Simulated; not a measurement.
# Effective band structure of ZrB2 after a short run at 150 K, part 4 of 4

Wanted: the spectral function A(k,E) of ZrB2 after a short run at 150 K along the parent's path.

DFT, PBE, plane-wave PAW, default files, scalar-relativistic.

So far. Step 3 (Effective bands): The DOS rests on a finite mesh, so a small value at the Fermi level is uncertain. At the Fermi level the DOS is 1.82 states/eV a cell, and on the broadened curves Zr 4d holds 76 % of the total there. Step 4 (The host crystal): The DOS rests on a finite mesh, so a small value at the Fermi level is uncertain. At the Fermi level the DOS is 0.26 states/eV a cell, and on the broadened curves Zr 4d holds 73 % of the total there.

**5. Other settings: accuracy = "high"**

This step: DFT, PBE, plane-wave PAW, default files, scalar-relativistic; changed: accuracy = "high".

System of this step: ZrB2. The cell holds 24 atoms: 8 Zr and 16 B. Cell: a = 6.529 Å, b = 6.529 Å, c = 7.258 Å, α = 105.3°, β = 74.7°, γ = 65.5°. It derives from ZrB2. How the cell was made: md; 150 K.

Some settings are changed to see whether the read-outs move.

File input.yaml:

```yaml
crystal:
  lattice:
    - [-4.755, 2.74530053, 3.533]
    - [-4.755, 2.74530053, -3.533]
    - [-3.17, -5.49060106, 3.533]
  atoms:
    - { symbol: Zr, position: [0.8752036585, 0.6286435007, 0.7474298872] }
    - { symbol: Zr, position: [0.3699935383, 0.1296668086, 0.7520810717] }
    - { symbol: Zr, position: [0.253216384, 0.7517566251, 0.4994501903] }
    - { symbol: Zr, position: [0.7456300862, 0.2555969081, 0.4971935985] }
    - { symbol: Zr, position: [0.6222386388, 0.8797826935, 0.2486069008] }
    - { symbol: Zr, position: [0.1225762784, 0.3777480287, 0.249633298] }
    - { symbol: Zr, position: [0.4926146832, 0.5126119134, 0.0037592643] }
    - { symbol: Zr, position: [-0.005135972, 0.0063054765, -0.000819042] }
    - { symbol: B, position: [0.1604897471, 0.1707449087, 0.4986339691] }
    - { symbol: B, position: [0.6663571654, 0.6714207942, 0.499057435] }
    - { symbol: B, position: [0.5401171112, 0.2948813047, 0.2491597563] }
    - { symbol: B, position: [0.043605804, 0.78734554, 0.2448810023] }
    - { symbol: B, position: [0.9164312438, 0.418615025, 0.0023550455] }
    - { symbol: B, position: [0.4205008023, 0.9141017327, -0.0035465623] }
    - { symbol: B, position: [0.7878956557, 0.0506746857, 0.7511215185] }
    - { symbol: B, position: [0.2912356028, 0.539877317, 0.748108786] }
    - { symbol: B, position: [0.3260745198, 0.3357545174, 0.5009333508] }
    - { symbol: B, position: [0.8388459074, 0.8305582662, 0.4982047175] }
    - { symbol: B, position: [0.7050264009, 0.4684781692, 0.2506247109] }
    - { symbol: B, position: [0.205750923, 0.964477849, 0.2436884982] }
    - { symbol: B, position: [0.0728435948, 0.5888470852, -0.002363946] }
    - { symbol: B, position: [0.5802413721, 0.0920512969, -0.001925985] }
    - { symbol: B, position: [0.9505815562, 0.2178765377, 0.7462855499] }
    - { symbol: B, position: [0.4595674874, 0.7071668287, 0.745086159] }
kpoints:
  mp_grid: { grid: [6, 6, 6] }
scf:
  occupations: { method: fermi_dirac, width: 0.05 }
  n_extra_bands: 25
hamiltonian:
  xc: pbe
  pseudopotentials: { kind: paw }
output:
  forces: true
  stress: true
  eigenstates:
    kpoints:
      - [0.0, 0.0, 0.0]
      - [-0.125, -0.125, -0.25]
      - [-0.25, -0.25, -0.5]
      - [-0.375, -0.375, 0.25]
      - [-0.5, -0.5, 0.0]
      - [-0.25, -0.25, -0.166666]
      # [... 12 more points ...]
      - [0.25, 0.25, 0.333334]
      - [0.5, -0.5, 0.166668]
    e_range: [-9.0, 4.0]
    unfold: { supercell_matrix: [[-1, 1, 1], [-1, 1, -1], [-2, -2, 1]] }
accuracy: high
```

Launch:

```
$ dft run input.yaml --threads 2 --pin off --max-ram 6144MiB --backend cpu --events-out ev --progress --plain --runs-dir out
```

Numbers of over 12 decimals in the logs are rounded to 6 here.

The log of the run:

```text
[...]
Crystal: 24 atoms, lattice volume = 245.970 Å³
Basis set: ecut = 420 eV, 4793 PW (Γ), exchange–correlation on 100×100×120 points (8 copies of the dense FFT grid, shifted against one another)
Bands: 97, of which v1, the nominal top of the filled ones, is band 72 counted from 1 (71 counted from 0)
Symmetry: 1 space group operations
[...]
k-points: 112 of 216 (time reversal used)
[...]
SCF iter   1: F=—  HF=-35989.616508 eV  |F-HF|=—  |Δ(HF+E_count)|=         —  Δρ=1.54e-3  dr2=5.23e-3  ethr=1.77e-3  ⟨swp⟩=5.1  Hψ=41626  notcnv=0  defer=733
[...]
SCF iter   7: F=-35989.611453 eV  HF=-35989.611453 eV  |F-HF|=3.64e-11  |Δ(HF+E_count)|=  8.15e-10  Δρ=2.78e-7  dr2=1.29e-10  ethr=1.00e-12  ⟨swp⟩=3.0  Hψ=38979  notcnv=0
SCF 1 converged in 7 iterations: F = -35989.611453 eV  dr2 = 1.29e-10
[...]
SCF converged after 7 iterations
Free energy (F): -35989.611453 eV
[...]
Internal energy: -35989.596807 eV  (E = F + TS)
E sigma→0 (E₀):  -35989.604130 eV
Entropy (-TS):   -0.014646 eV (-0.610 meV/atom)
Fermi energy:    15.757282 eV
[...]
--- Forces (eV/Å), atoms counted from 1 ---
  atom   1  Zr     0.07196154    -0.23664707    -0.17954024
  atom   2  Zr     0.05749313     0.43380682     0.06940807
  atom   3  Zr     0.31989333    -0.16844731    -0.55749859
  atom   4  Zr     0.09819099    -0.18500821     0.32559413
  atom   5  Zr    -0.12748700    -0.07043568    -0.00269222
  atom   6  Zr    -0.08530651     0.23547613     0.00081194
  atom   7  Zr     0.70942057     0.34743140     0.55416319
  atom   8  Zr     0.05747628     0.16578389     0.31233755
  atom   9  B     -0.10916532     0.14255206     0.12547763
  atom  10  B      0.04754405    -0.04594492     0.01679661
  atom  11  B     -0.04774911    -0.03731854    -0.14187161
  atom  12  B     -0.45248979    -0.15951914    -0.39752543
  atom  13  B      0.26913456     0.28331481    -0.41726995
  atom  14  B     -0.18198275     0.04738203    -0.45296268
  atom  15  B      0.29807574     0.18628061     0.08079996
  atom  16  B     -0.17828426     0.01249178    -0.28785460
  atom  17  B     -0.27668751     0.41386855     0.14212189
  atom  18  B     -0.13554559    -0.03084546    -0.56512785
  atom  19  B      0.40373773    -0.11205657     0.19700394
  atom  20  B      0.03741335    -0.54488436     0.25547079
  atom  21  B     -0.54737342     0.15276104     0.46974416
  atom  22  B      0.14390689    -0.19356070     0.15544877
  atom  23  B     -0.10230032    -0.35468814     0.46926658
  atom  24  B     -0.26987582    -0.28179270    -0.17210190
  max |Σ_I F_I| component: 7.79e-7 eV/Å
--- Stress (GPa, compression-positive) ---
        0.854970      -0.014364       0.032749
       -0.014364       0.683196       0.021714
        0.032749       0.021714       1.416812
  P = ⅓ Tr σ = 0.9850 GPa (9.850 kbar)
--- Band table (eV; the first three rows and the last of 112) ---
  k-point 0: bands = [... 68 lower, 13.6248, 13.6394, 15.0123, 15.1057, 16.2073, 16.2627, 16.7669, 16.7944, ... 21 higher]
  k-point 1: bands = [... 68 lower, 13.8623, 13.9983, 14.1325, 15.4071, 16.1030, 16.5405, 16.8871, 16.9486, ... 21 higher]
  k-point 2: bands = [... 68 lower, 14.0763, 14.1301, 14.6879, 15.0895, 15.2576, 17.1688, 17.2188, 17.3482, ... 21 higher]
  k-point 111: bands = [... 68 lower, 14.7072, 14.8019, 14.8806, 16.0888, 16.1379, 16.5563, 16.5715, 16.7895, ... 21 higher]
```

It took 7.7 min on 2 threads of Arm Neoverse N1, shared host; peak memory 1.9 GiB; 15 min of CPU time.

Numbers from this step:

- free energy: -35989.6115 eV
- energy at zero smearing: -35989.6041 eV
- smearing term TS: 0.01465 eV
- Fermi energy: 15.76 eV
- symmetry operations: 1
- pressure: 0.9850 GPa

A(k,E), total over k along the path and E. Zero: Fermi level.

Ten even steps from '_' (0.0 eV⁻¹) to '@' (4.9 eV⁻¹), each cell a mean:
```
____--::**____________==..____==::________
____________++__::______..----++__________
____________..::==______**##..--__________
______________--__________**##____________
______________..________--..**____________
__________--__________________--__________
__________--__--..____..____**____________
________________..____::__**..__::________
____--____________..____++______....::____
@@**..--..__**____--@@**..____==__::__::::
====----==________++==________..________==
__----....::__----..____________--____--__
______::--______--..__--____________::____
________________________________..++--____
____::____--____________..______::____::--
____..________----______..______--________
__________________________________________
__________________________::__--__::______
______--____--::____________--______--____
____________--________________________--__
__________..--____________________________
________--++____________________________++
```
Columns: k along the path (Å⁻¹) from 0 to 5.82 (not evenly spaced); rows upwards: E (eV) from -8.7 to 2.45.

Peaks of A(k,E) at the labelled points: for each region the eleven nearest the zero at most, each over 6 % of that point's highest, and the highest may be left out; weight and spread sum the levels within three half widths or 0.3 eV, so near peaks share levels. Peaks of the spectral function:

```csv
point,weight on,E (eV),A (1/eV),weight near the peak,rms spread of levels (eV)
Γ,total,-2.58,10.66,3.913,0.122
Γ,total,-2.32,4.906,3.878,0.127
M,total,-8.5,3.445,0.979,0.034
M,total,-3.88,3.764,0.989,0.035
M,total,-3.02,3.702,1.026,0.071
M,total,-2.66,3.417,0.996,0.056
M,total,2.32,6.275,1.96,0.055
K,total,-7.74,7.649,1.988,0.015
K,total,-6.88,3.911,0.999,0.015
K,total,-2.42,7.161,1.975,0.051
K,total,1.6,7.667,1.984,0.028
A,total,-6.92,3.821,0.975,0.011
A,total,-0.9,6.002,1.995,0.062
A,total,0.36,7.451,1.974,0.025
A,total,0.8,7.849,1.988,0.045
A,total,1.9,3.478,1.004,0.058
L,total,-6.94,3.898,0.996,0.012
L,total,-4.58,3.943,1.011,0.021
L,total,-4.08,3.944,0.98,0.011
L,total,-2,3.639,0.95,0.017
H,total,-4.88,3.865,0.993,0.014
H,total,-2.64,7.658,1.974,0.024
```

Levels are drawn here with a half width of 0.08 eV, so heights of A(k,E) don't compare between steps with other widths.

The free energy moves by 0.0 meV an atom against the base run.

**6. Results**

| Quantity | Value |
| --- | --- |
| least gap of the main run, on its meshes and path | under 0.05 eV or none |
| weight of the stored levels near the edges (6 eV each way at most) held by levels of under half a state | 12 %, in 5.4 levels a point |
| strongest listed peak within 13 eV of the zero, at 1486.7 eV | 2.2 eV binding, mostly Zr 4d |
| strongest listed peak within 13 eV of the zero, at 21.2 eV | 3.3 eV binding, mostly Zr 4d |
| Zr 4d centre of the filled part | -4.03 eV (3.0 states an atom) |

What this shows: In ZrB2 after a short run at 150 K, 79 % of the unfolded weight of the stored levels near the edges (6 eV each way at most) lies in levels of weight 0.8 or more, which follow one band of the small cell, and 12 % in levels under 0.5; close or degenerate levels can share a band's weight without a visible splitting, and the cell has no clear gap on its mesh. At 21.2 eV the valence spectrum has its highest listed peaks within 10.8 eV at 0.6 eV (Zr 4d), 2.4 eV (Zr 4d) and 3.3 eV (Zr 4d). At 1486.7 eV the valence spectrum has its highest listed peaks within 13 eV at 0.6 eV (Zr 4d), 1.7 eV (Zr 4d), 2.2 eV (Zr 4d), 3.3 eV (Zr 4d) and 9.9 eV (mixed, Zr 4d leading), and the deeper Zr 4p line at 26.7 eV is higher still (without the spin–orbit splitting that a measurement shows). The shell named is the one with most of the intensity, cross sections included, not always the one with most states there. Point labels of the unfolded spectra are those of the small cell's ideal zone; band tables of other cells use their own zones, and a strained cell shifts the points a little. One cell of 24 atoms and one direction of each star were sampled; over many such cells the split levels would merge into broadened bands.

[Logs are printed without paths, hosts, clocks, repeated set-up lines and the standing remarks that a program may print on its own settings, such as how far it seeks lower states.]

[Hosts, paths, dates, database ids (printed as entryN), source tags and the programs' standing remarks are cut or masked in the printed files.]

[Maps of the electrostatic potential energy from the program leave out the sawtooth potential of an applied field or a dipole correction, so their vacuum need not be flat; work functions include it.]
